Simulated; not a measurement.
## The substitutional impurity Na_Ca in CaO (Fm-3m) at charge −1

Aim: the structure, spin and electronic states of Na_Ca in CaO (Fm-3m) with charge −1. The model is a cell of 64 host atoms with 1 Ca taken out and 1 Na put in.

Main program and level: unnamed code; plane-wave PAW DFT, PBE; relaxation and single points of a defect supercell at fixed charge in a uniform background.

**1. Set-up**

The cell holds 64 atoms: 31 Ca, 32 O and 1 Na. Cell: a = 9.660 Å, b = 9.660 Å, c = 9.660 Å, α = 90.0°, β = 90.0°, γ = 90.0°. It derives from CaO (space group Fm-3m). Nearest the centre at fractional (0.500, 0.500, 0.500): Na57 at 0.00 Å, O31 at 2.42 Å, O61 at 2.42 Å, O53 at 2.42 Å, O63 at 2.42 Å, O62 at 2.42 Å, O46 at 2.42 Å, Ca12 at 3.42 Å. The cell carries charge −1.

As a file:

```xyz
64
Lattice="9.6604 0.0000 0.0000 0.0000 9.6604 0.0000 0.0000 0.0000 9.6604" Properties=species:S:1:pos:R:3 pbc="T T T"
Ca    0.0000    0.0000    0.0000
Ca    0.0000    2.4151    2.4151
Ca    2.4151    0.0000    2.4151
Ca    2.4151    2.4151    0.0000
O     0.0000    0.0000    2.4151
O     0.0000    2.4151    0.0000
O     2.4151    0.0000    0.0000
O     2.4151    2.4151    2.4151
Ca    0.0000    0.0000    4.8302
Ca    0.0000    2.4151    7.2453
Ca    2.4151    0.0000    7.2453
Ca    2.4151    2.4151    4.8302
O     0.0000    0.0000    7.2453
O     0.0000    2.4151    4.8302
O     2.4151    0.0000    4.8302
O     2.4151    2.4151    7.2453
Ca    0.0000    4.8302    0.0000
Ca    0.0000    7.2453    2.4151
Ca    2.4151    4.8302    2.4151
Ca    2.4151    7.2453    0.0000
O     0.0000    4.8302    2.4151
O     0.0000    7.2453    0.0000
O     2.4151    4.8302    0.0000
O     2.4151    7.2453    2.4151
Ca    0.0000    4.8302    4.8302
Ca    0.0000    7.2453    7.2453
Ca    2.4151    4.8302    7.2453
Ca    2.4151    7.2453    4.8302
O     0.0000    4.8302    7.2453
O     0.0000    7.2453    4.8302
O     2.4151    4.8302    4.8302
O     2.4151    7.2453    7.2453
Ca    4.8302    0.0000    0.0000
Ca    4.8302    2.4151    2.4151
Ca    7.2453    0.0000    2.4151
Ca    7.2453    2.4151    0.0000
O     4.8302    0.0000    2.4151
O     4.8302    2.4151    0.0000
O     7.2453    0.0000    0.0000
O     7.2453    2.4151    2.4151
Ca    4.8302    0.0000    4.8302
Ca    4.8302    2.4151    7.2453
Ca    7.2453    0.0000    7.2453
Ca    7.2453    2.4151    4.8302
O     4.8302    0.0000    7.2453
O     4.8302    2.4151    4.8302
O     7.2453    0.0000    4.8302
O     7.2453    2.4151    7.2453
Ca    4.8302    4.8302    0.0000
Ca    4.8302    7.2453    2.4151
Ca    7.2453    4.8302    2.4151
Ca    7.2453    7.2453    0.0000
O     4.8302    4.8302    2.4151
O     4.8302    7.2453    0.0000
O     7.2453    4.8302    0.0000
O     7.2453    7.2453    2.4151
Na    4.8302    4.8302    4.8302
Ca    4.8302    7.2453    7.2453
Ca    7.2453    4.8302    7.2453
Ca    7.2453    7.2453    4.8302
O     4.8302    4.8302    7.2453
O     4.8302    7.2453    4.8302
O     7.2453    4.8302    4.8302
O     7.2453    7.2453    7.2453
```

Known beforehand: the electronic dielectric constant, 3.79, and the static one, 16.74, from a response run on this crystal (DFPT, PBE) at that run's own cell.

The cell's shortest repeat is 9.7 Å.

**2. Geometry, PBE**

Random displacements of about 0.03 Å break the site symmetry at the start, so that the relaxation can reach a distorted minimum if there is one. Forces are taken at the zone centre alone. The cell holds 1 electron more than the neutral one, with a uniform background that keeps it neutral on the whole.

The input, qm1.relax_smeared/input.yaml:

```yaml
crystal:
  lattice:
    - [4.83021057, 0.0, 0.0]
    - [0.0, 4.83021057, 0.0]
    - [0.0, 0.0, 4.83021057]
  atoms:
    - { symbol: Ca, position: [0.0, 0.0, 0.0] }
    - { symbol: Ca, position: [0.0, 0.5, 0.5] }
    - { symbol: Ca, position: [0.5, 0.0, 0.5] }
    - { symbol: Ca, position: [0.5, 0.5, 0.0] }
    - { symbol: O, position: [0.0, 0.0, 0.5] }
    - { symbol: O, position: [0.0, 0.5, 0.0] }
    - { symbol: O, position: [0.5, 0.0, 0.0] }
    - { symbol: O, position: [0.5, 0.5, 0.5] }
  supercell: [2, 2, 2]
  defects: [{ substitution: { at: 56, symbol: Na } }]
total_charge: -1
basis:
  ecutwfc: 420
  xc_grid: 2
hamiltonian:
  xc: pbe
  pseudopotentials: { kind: paw, paw: { folder: soft_1 } }
kpoints:
  mp_grid: { grid: [1, 1, 1] }
scf:
  occupations: { method: fermi_dirac, width: 0.01 }
  max_iter: 60
output:
  forces: true
  charged_corrections: { epsilon: 3.79, static_epsilon: 16.74 }
relax:
  f_tol: 0.008
  max_steps: 80
  random_displacement: { amplitude: 0.03, seed: 5 }
checkpoint:
  write: "../qm1.relax_smeared.run"
  compress: false
  write_wavefunctions: true
  write_every: 100000
```

Launch:

```
$ dft run input.yaml --threads 4 --pin off --max-ram 7536MiB --backend cpu --events-out ev --progress --plain --runs-dir out
```

Numbers of over 12 decimals in the logs are rounded to 6 here.

The program printed:

```text
[... repeated set-up lines and file paths are left out, and long positions are rounded to six places ...]
Engine: dft, aarch64-unknown-linux-gnu
Pseudopotentials: kind: paw
Pseudopotential: Ca, paw, valence charge 10, recommended cutoff 420 eV (normal), soft_1/Ca.paw
Pseudopotential: O, paw, valence charge 6, recommended cutoff 420 eV (normal), soft_1/O.paw
Pseudopotential: Na, paw, valence charge 9, recommended cutoff 420 eV (normal), soft_1/Na.paw
Functional definition: PBE
  parameter kappa = 0.804
  parameter beta = 0.066725
  exchange = pbe_x(kappa = kappa, mu = beta*pi^2/3)
  correlation = pbe_c(beta = beta)
Crystal: 64 atoms, lattice volume = 901.547 Å³
Basis set: ecut = 420 eV, 17557 PW (Γ), exchange–correlation on 144×144×144 points (8 copies of the dense FFT grid, shifted against one another)
Bands: 320, of which v1, the nominal top of the filled ones, is band 256 counted from 1 (255 counted from 0)
Symmetry: 1 space group operations
k-points: 1
Non-local potential: Ca, projectors of the file, l = 0: 3, l = 1: 2, l = 2: 2
Non-local potential: O, projectors of the file, l = 0: 2, l = 1: 2, l = 2: 1
Non-local potential: Na, projectors of the file, l = 0: 3, l = 1: 2, l = 2: 1
PAW form: soft (Blöchl's): semilocal exchange-correlation on the pseudo side does not see the compensation charge
PAW one-centre angular grid: Ca, 110 points (default); XC on 64 Gauss nodes
PAW one-centre angular grid: O, 110 points (default); XC on 64 Gauss nodes
PAW one-centre angular grid: Na, 110 points (default); XC on 64 Gauss nodes
Initial density: superposition of atomic densities (chi_scale 0.1, normalization cell, long waves kept (reshape's long-wave potential 0.08 eV rms))
Initial wavefunctions: pseudopotential atomic-orbital guess
Functional: x = pbe(κ = 0.804, μ = 0.219515), c = pbe(β = 0.066725)
SCF iter   1: F=—  HF=-76079.907589 eV  |F-HF|=—  |Δ(HF+E_count)|=         —  Δρ=9.98e-2  dr2=8.11e1  ethr=3.10e-3  ⟨swp⟩=10.0  Hψ=1790  notcnv=0  defer=15
preconditioner: auto → Resta (q_TF=auto, 2.483 Å⁻¹)  ε∞=3.5  [insulator: Δε(μ)=1.789 eV  Ē_g=16.691 eV  σ=0.010 eV  W_gap=1.00  n_scr=250 (ndim 8)  ℏωp=26.2 eV  f_vac=0.000  D(μ)=0.00/eV (n_scr^D=0)  ε∞_Penn≈3.5]
SCF iter   2: F=—  HF=-76063.842462 eV  |F-HF|=—  |Δ(HF+E_count)|=    1.61e1  Δρ=4.45e-2  dr2=1.77e1  ethr=3.10e-3  ⟨swp⟩=3.0  Hψ=674  notcnv=0  defer=60
SCF iter   3: F=—  HF=-76061.549370 eV  |F-HF|=—  |Δ(HF+E_count)|=    2.29e0  Δρ=1.78e-2  dr2=3.18e0  ethr=3.10e-3  ⟨swp⟩=2.0  Hψ=391  notcnv=0  defer=60
SCF iter   4: F=—  HF=-76062.014438 eV  |F-HF|=—  |Δ(HF+E_count)|=   4.65e-1  Δρ=4.30e-3  dr2=1.48e-1  ethr=6.22e-4  ⟨swp⟩=2.0  Hψ=627  notcnv=0  defer=60
SCF iter   5: F=—  HF=-76062.138262 eV  |F-HF|=—  |Δ(HF+E_count)|=   1.24e-1  Δρ=1.51e-3  dr2=1.71e-2  ethr=2.90e-5  ⟨swp⟩=2.0  Hψ=366  notcnv=0  defer=60
SCF iter   6: F=—  HF=-76062.141102 eV  |F-HF|=—  |Δ(HF+E_count)|=   2.84e-3  Δρ=7.96e-4  dr2=4.53e-3  ethr=3.34e-6  ⟨swp⟩=2.0  Hψ=392  notcnv=0  defer=60
SCF iter   7: F=—  HF=-76062.142187 eV  |F-HF|=—  |Δ(HF+E_count)|=   1.08e-3  Δρ=1.81e-4  dr2=1.88e-4  ethr=8.85e-7  ⟨swp⟩=2.0  Hψ=366  notcnv=0  defer=60
SCF iter   8: F=—  HF=-76062.143915 eV  |F-HF|=—  |Δ(HF+E_count)|=   1.73e-3  Δρ=5.81e-5  dr2=2.04e-5  ethr=3.67e-8  ⟨swp⟩=2.0  Hψ=516  notcnv=0  defer=60
SCF iter   9: F=—  HF=-76062.143928 eV  |F-HF|=—  |Δ(HF+E_count)|=   1.29e-5  Δρ=2.30e-5  dr2=3.58e-6  ethr=3.99e-9  ⟨swp⟩=2.0  Hψ=516  notcnv=0  defer=60
SCF iter  10: F=-76062.143929 eV  HF=-76062.143929 eV  |F-HF|=2.73e-7  |Δ(HF+E_count)|=   7.17e-7  Δρ=5.69e-6  dr2=1.30e-7  ethr=3.13e-10  ⟨swp⟩=4.0  Hψ=868  notcnv=0
SCF 1 converged in 10 iterations: F = -76062.143929 eV  dr2 = 1.30e-7
  greatest PAW one-centre occupation: 0.999 electrons in one spin orbital (limit 2), on the Na atom at site 56 (counted from 0), in its partial waves of l = 0
relax step   1: F+E_penalty+E_count = -76062.14392907 eV  Δ(F+E_penalty+E_count) = +0.000e0 eV  max|allowed force component| = 1.126e0 eV/Å  Δτ_max = 0.0000 Å  (10 SCF iters, dr2 threshold 1.60e-6 eV, accepted)
[... the SCF cycles and remarks between the steps are left out from here to the last step ...]
relax step   2: F+E_penalty+E_count = -76062.19110356 eV  Δ(F+E_penalty+E_count) = -4.717e-2 eV  max|allowed force component| = 8.108e-1 eV/Å  Δτ_max = 0.1568 Å  (7 SCF iters, dr2 threshold 7.93e-5 eV, accepted)
relax step   3: F+E_penalty+E_count = -76062.75762606 eV  Δ(F+E_penalty+E_count) = -5.665e-1 eV  max|allowed force component| = 2.926e-2 eV/Å  Δτ_max = 0.0948 Å  (6 SCF iters, dr2 threshold 4.11e-5 eV, accepted)
relax step   4: F+E_penalty+E_count = -76062.75764224 eV  Δ(F+E_penalty+E_count) = -1.618e-5 eV  max|allowed force component| = 2.926e-2 eV/Å  Δτ_max = 0.0000 Å  (5 SCF iters, accepted)
SCF iter   1: F=—  HF=-76062.757014 eV  |F-HF|=—  |Δ(HF+E_count)|=         —  Δρ=3.24e-4  dr2=1.01e-3  ethr=2.41e-6  ⟨swp⟩=5.0  Hψ=762  notcnv=0  defer=57
SCF iter   2: F=—  HF=-76062.756814 eV  |F-HF|=—  |Δ(HF+E_count)|=   1.99e-4  Δρ=1.54e-4  dr2=1.88e-4  ethr=1.97e-7  ⟨swp⟩=2.0  Hψ=522  notcnv=0  defer=57
SCF iter   3: F=—  HF=-76062.756815 eV  |F-HF|=—  |Δ(HF+E_count)|=   8.19e-7  Δρ=8.65e-5  dr2=6.04e-5  ethr=3.67e-8  ⟨swp⟩=2.0  Hψ=470  notcnv=0  defer=57
SCF iter   4: F=—  HF=-76062.758568 eV  |F-HF|=—  |Δ(HF+E_count)|=   1.75e-3  Δρ=2.89e-5  dr2=5.32e-6  ethr=1.18e-8  ⟨swp⟩=2.0  Hψ=519  notcnv=0  defer=57
SCF iter   5: F=—  HF=-76062.758570 eV  |F-HF|=—  |Δ(HF+E_count)|=   1.73e-6  Δρ=1.47e-5  dr2=1.60e-6  ethr=1.04e-9  ⟨swp⟩=2.0  Hψ=390  notcnv=0  defer=57
SCF iter   6: F=—  HF=-76062.758570 eV  |F-HF|=—  |Δ(HF+E_count)|=   1.79e-7  Δρ=4.31e-6  dr2=9.63e-8  ethr=3.13e-10  ⟨swp⟩=2.0  Hψ=390  notcnv=0  defer=57
SCF iter   7: F=-76062.758570 eV  HF=-76062.758570 eV  |F-HF|=5.89e-9  |Δ(HF+E_count)|=   7.88e-8  Δρ=1.17e-6  dr2=9.28e-9  ethr=1.25e-11  ⟨swp⟩=3.0  Hψ=836  notcnv=0
SCF 5 converged in 7 iterations: F = -76062.758570 eV  dr2 = 9.28e-9
relax step   5: F+E_penalty+E_count = -76062.75857010 eV  Δ(F+E_penalty+E_count) = -9.279e-4 eV  max|allowed force component| = 1.417e-3 eV/Å  Δτ_max = 0.0042 Å  (7 SCF iters, accepted)
NSCF: frozen V_eff on 1 k-points
the band table was solved once a step of the walk had ended and its energy, with any forces and stress, was formed, with the checks that follow a solve (1337 applications of the Hamiltonian). They found nothing against the state; [...]
SCF converged after 7 iterations
Free energy (F): -76062.758570 eV
Harris-Foulkes:  -76062.758570 eV  (|F-HF|=5.89e-9)
Internal energy: -76062.758570 eV  (E = F + TS)
E sigma→0 (E₀):  -76062.758570 eV
Fermi energy:    9.275414 eV
--- Per-component energies (eV) ---
  E_band       = -3435.565259
  E_kinetic    = 13474.476383
  E_local      = -29611.368647  (includes V_loc(G=0)·N_el)
  E_nonlocal   = 4749.511592
  E_hartree    = 9826.798562
  E_xc         = -6367.860412
  E_vxc        = -7992.041309  (∫ρ·V_xc dr)
  E_paw        = -32317.672137  (= ΣΔE_a)
  E_vpaw       = -3709.766072  (= ΣTr[D̂ρ^β])
  E_aug_tail   = 0.023984  (compensation charges beyond the density's cutoff)
  E_ewald      = -35816.667893
  E_smearing   = -0.000000  (= −TS)
  E_closure    = -0.000000  (closes the sum)
  E_deformation_potential = -18.677191  (in the stress; not in F)
  Σ components = -76062.758570   (vs F -76062.758570, Δ=0.00e0)
--- Forces (eV/Å), atoms counted from 1 ---
  atom   1  Ca    -0.00013389    -0.00003534     0.00010950
  atom   2  Ca    -0.00003487    -0.00014471    -0.00026622
  [... 9 atoms left out ...]
  atom  12  Ca    -0.00048733    -0.00094271    -0.00020076
  [... 6 atoms left out ...]
  atom  19  Ca    -0.00105401     0.00008423    -0.00098620
  [... 11 atoms left out ...]
  atom  31  O     -0.00134533     0.00017390     0.00020445
  [... 2 atoms left out ...]
  atom  34  Ca    -0.00032765    -0.00079180    -0.00106291
  [... 11 atoms left out ...]
  atom  46  O      0.00013929    -0.00114912     0.00010827
  [... 6 atoms left out ...]
  atom  53  O      0.00018132    -0.00006340    -0.00107770
  [... 3 atoms left out ...]
  atom  57  Na     0.00014921    -0.00011992    -0.00011016
  [... 3 atoms left out ...]
  atom  61  O      0.00009739     0.00030025     0.00141532
  atom  62  O      0.00027468     0.00132801     0.00024133
  atom  63  O      0.00130138     0.00018761     0.00039671
  [... 1 atom left out ...]
  max |Σ_I F_I| component: 1.20e-4 eV/Å
--- Charged-cell corrections in eV (Makov–Payne, q = -1.000 e, ε = 16.740) ---
  F (periodic)     = -76062.758570  (uncorrected; the corrections below are reported, never added to it)
  E_corr1          = +0.126321  (monopole, q²α_M/2εL)
  F Makov-Payne    = -76062.632249  (F + E_corr1; no measured alignment; for a localised charge, not one spread in a band: unchecked)
  no potential alignment in this run, which stands beside a crystal: run the host's input off dft write-host-input, and read the two finished runs by dft place-levels (neither reads a slab, a wire or a sheet, whose cell leaves a vacuum)
--- Band table (eV) ---
  k-point 0: bands = ["-41.8620", "-30.4033", "-30.3660", "-30.3660", [... 312 left out ...] "15.0515", "15.0602", "15.0602", "15.1345"]
--- Relaxed structure (5 steps of the walk, 5 accepted, 0 SCFs on fresh bases) ---
  F+E_penalty+E_count = -76062.75857010 eV   max|allowed force component| = 1.417e-3 eV/Å
  atoms:
    - { symbol: Ca, position: [0.000117, 2.4358584974575926e-5, -0.000312] }
    - { symbol: Ca, position: [0.000115, 0.250946, 0.250614] }
    [... 9 atoms left out ...]
    - { symbol: Ca, position: [0.253282, 0.253205, 0.499694] }
    [... 6 atoms left out ...]
    - { symbol: Ca, position: [0.253296, 0.500023, 0.252870] }
    [... 11 atoms left out ...]
    - { symbol: O, position: [0.240788, 0.500021, 0.499683] }
    [... 2 atoms left out ...]
    - { symbol: Ca, position: [0.500119, 0.253204, 0.252871] }
    [... 11 atoms left out ...]
    - { symbol: O, position: [0.500108, 0.240699, 0.499683] }
    [... 6 atoms left out ...]
    - { symbol: O, position: [0.500111, 0.500024, 0.240356] }
    [... 3 atoms left out ...]
    - { symbol: Na, position: [0.500107, 0.500033, 0.499691] }
    [... 3 atoms left out ...]
    - { symbol: O, position: [0.500109, 0.500019, 0.759004] }
    - { symbol: O, position: [0.500105, 0.759348, 0.499678] }
    - { symbol: O, position: [0.759434, 0.500022, 0.499676] }
    [... 1 atom left out ...]
```

The job ended after 36 s (4 threads of Arm Neoverse V1, shared host; peak memory 1.2 GiB).

The steps of the relaxation:

| step | energy less that of the first step (eV) | largest force component (eV/Å) |
| --- | --- | --- |
| 1 | 0.0000 | 1.1261 |
| 2 | -0.0472 | 0.8108 |
| 3 | -0.6137 | 0.0293 |
| 4 | -0.6137 | 0.0293 |
| 5 | -0.6146 | 0.0014 |

The atoms that moved most (Å, from the sites as typed, ahead of the random displacement, the mean shift of all atoms taken out):

| atom | dx | dy | dz | length |
| --- | --- | --- | --- | --- |
| O53 | 0.000 | 0.000 | -0.090 | 0.090 |
| O46 | 0.000 | -0.090 | 0.000 | 0.090 |
| O31 | -0.090 | 0.000 | 0.000 | 0.090 |
| O62 | 0.000 | 0.090 | 0.000 | 0.090 |
| O63 | 0.090 | 0.000 | 0.000 | 0.090 |
| O61 | 0.000 | 0.000 | 0.090 | 0.090 |
| Ca19 | 0.031 | 0.000 | 0.031 | 0.043 |
| Ca44 | -0.031 | 0.031 | 0.000 | 0.043 |

The largest force component ends at 0.0014 eV/Å, within the tolerance of 0.008 eV/Å. The energy fell by 0.61 eV, counted from the randomly displaced start.

Neighbours of Na57 at the end:

| atom | distance (Å) |
| --- | --- |
| O61 | 2.505 |
| O62 | 2.505 |
| O31 | 2.505 |
| O63 | 2.505 |
| O46 | 2.505 |
| O53 | 2.505 |
| Ca19 | 3.372 |
| Ca58 | 3.372 |
| Ca28 | 3.372 |
| Ca27 | 3.372 |
| Ca50 | 3.372 |
| Ca42 | 3.372 |
| Ca44 | 3.372 |
| Ca34 | 3.372 |
| Ca12 | 3.372 |
| Ca59 | 3.372 |

(Part 1 of 2 ends here.)

[Logs are printed without paths, hosts, clocks, repeated set-up lines and the standing remarks that a program may print on its own settings, such as how far it seeks lower states.]

[Hosts, paths, dates, database ids (printed as entryN), source tags and the programs' standing remarks are cut or masked in the printed files.]

[A defect's name tells the site on which it was built; relaxed atoms can leave that site.]

[For some hosts the program warned that the k-mesh of the response run may be too coarse for force constants and the static dielectric constant; such warnings are not shown here.]
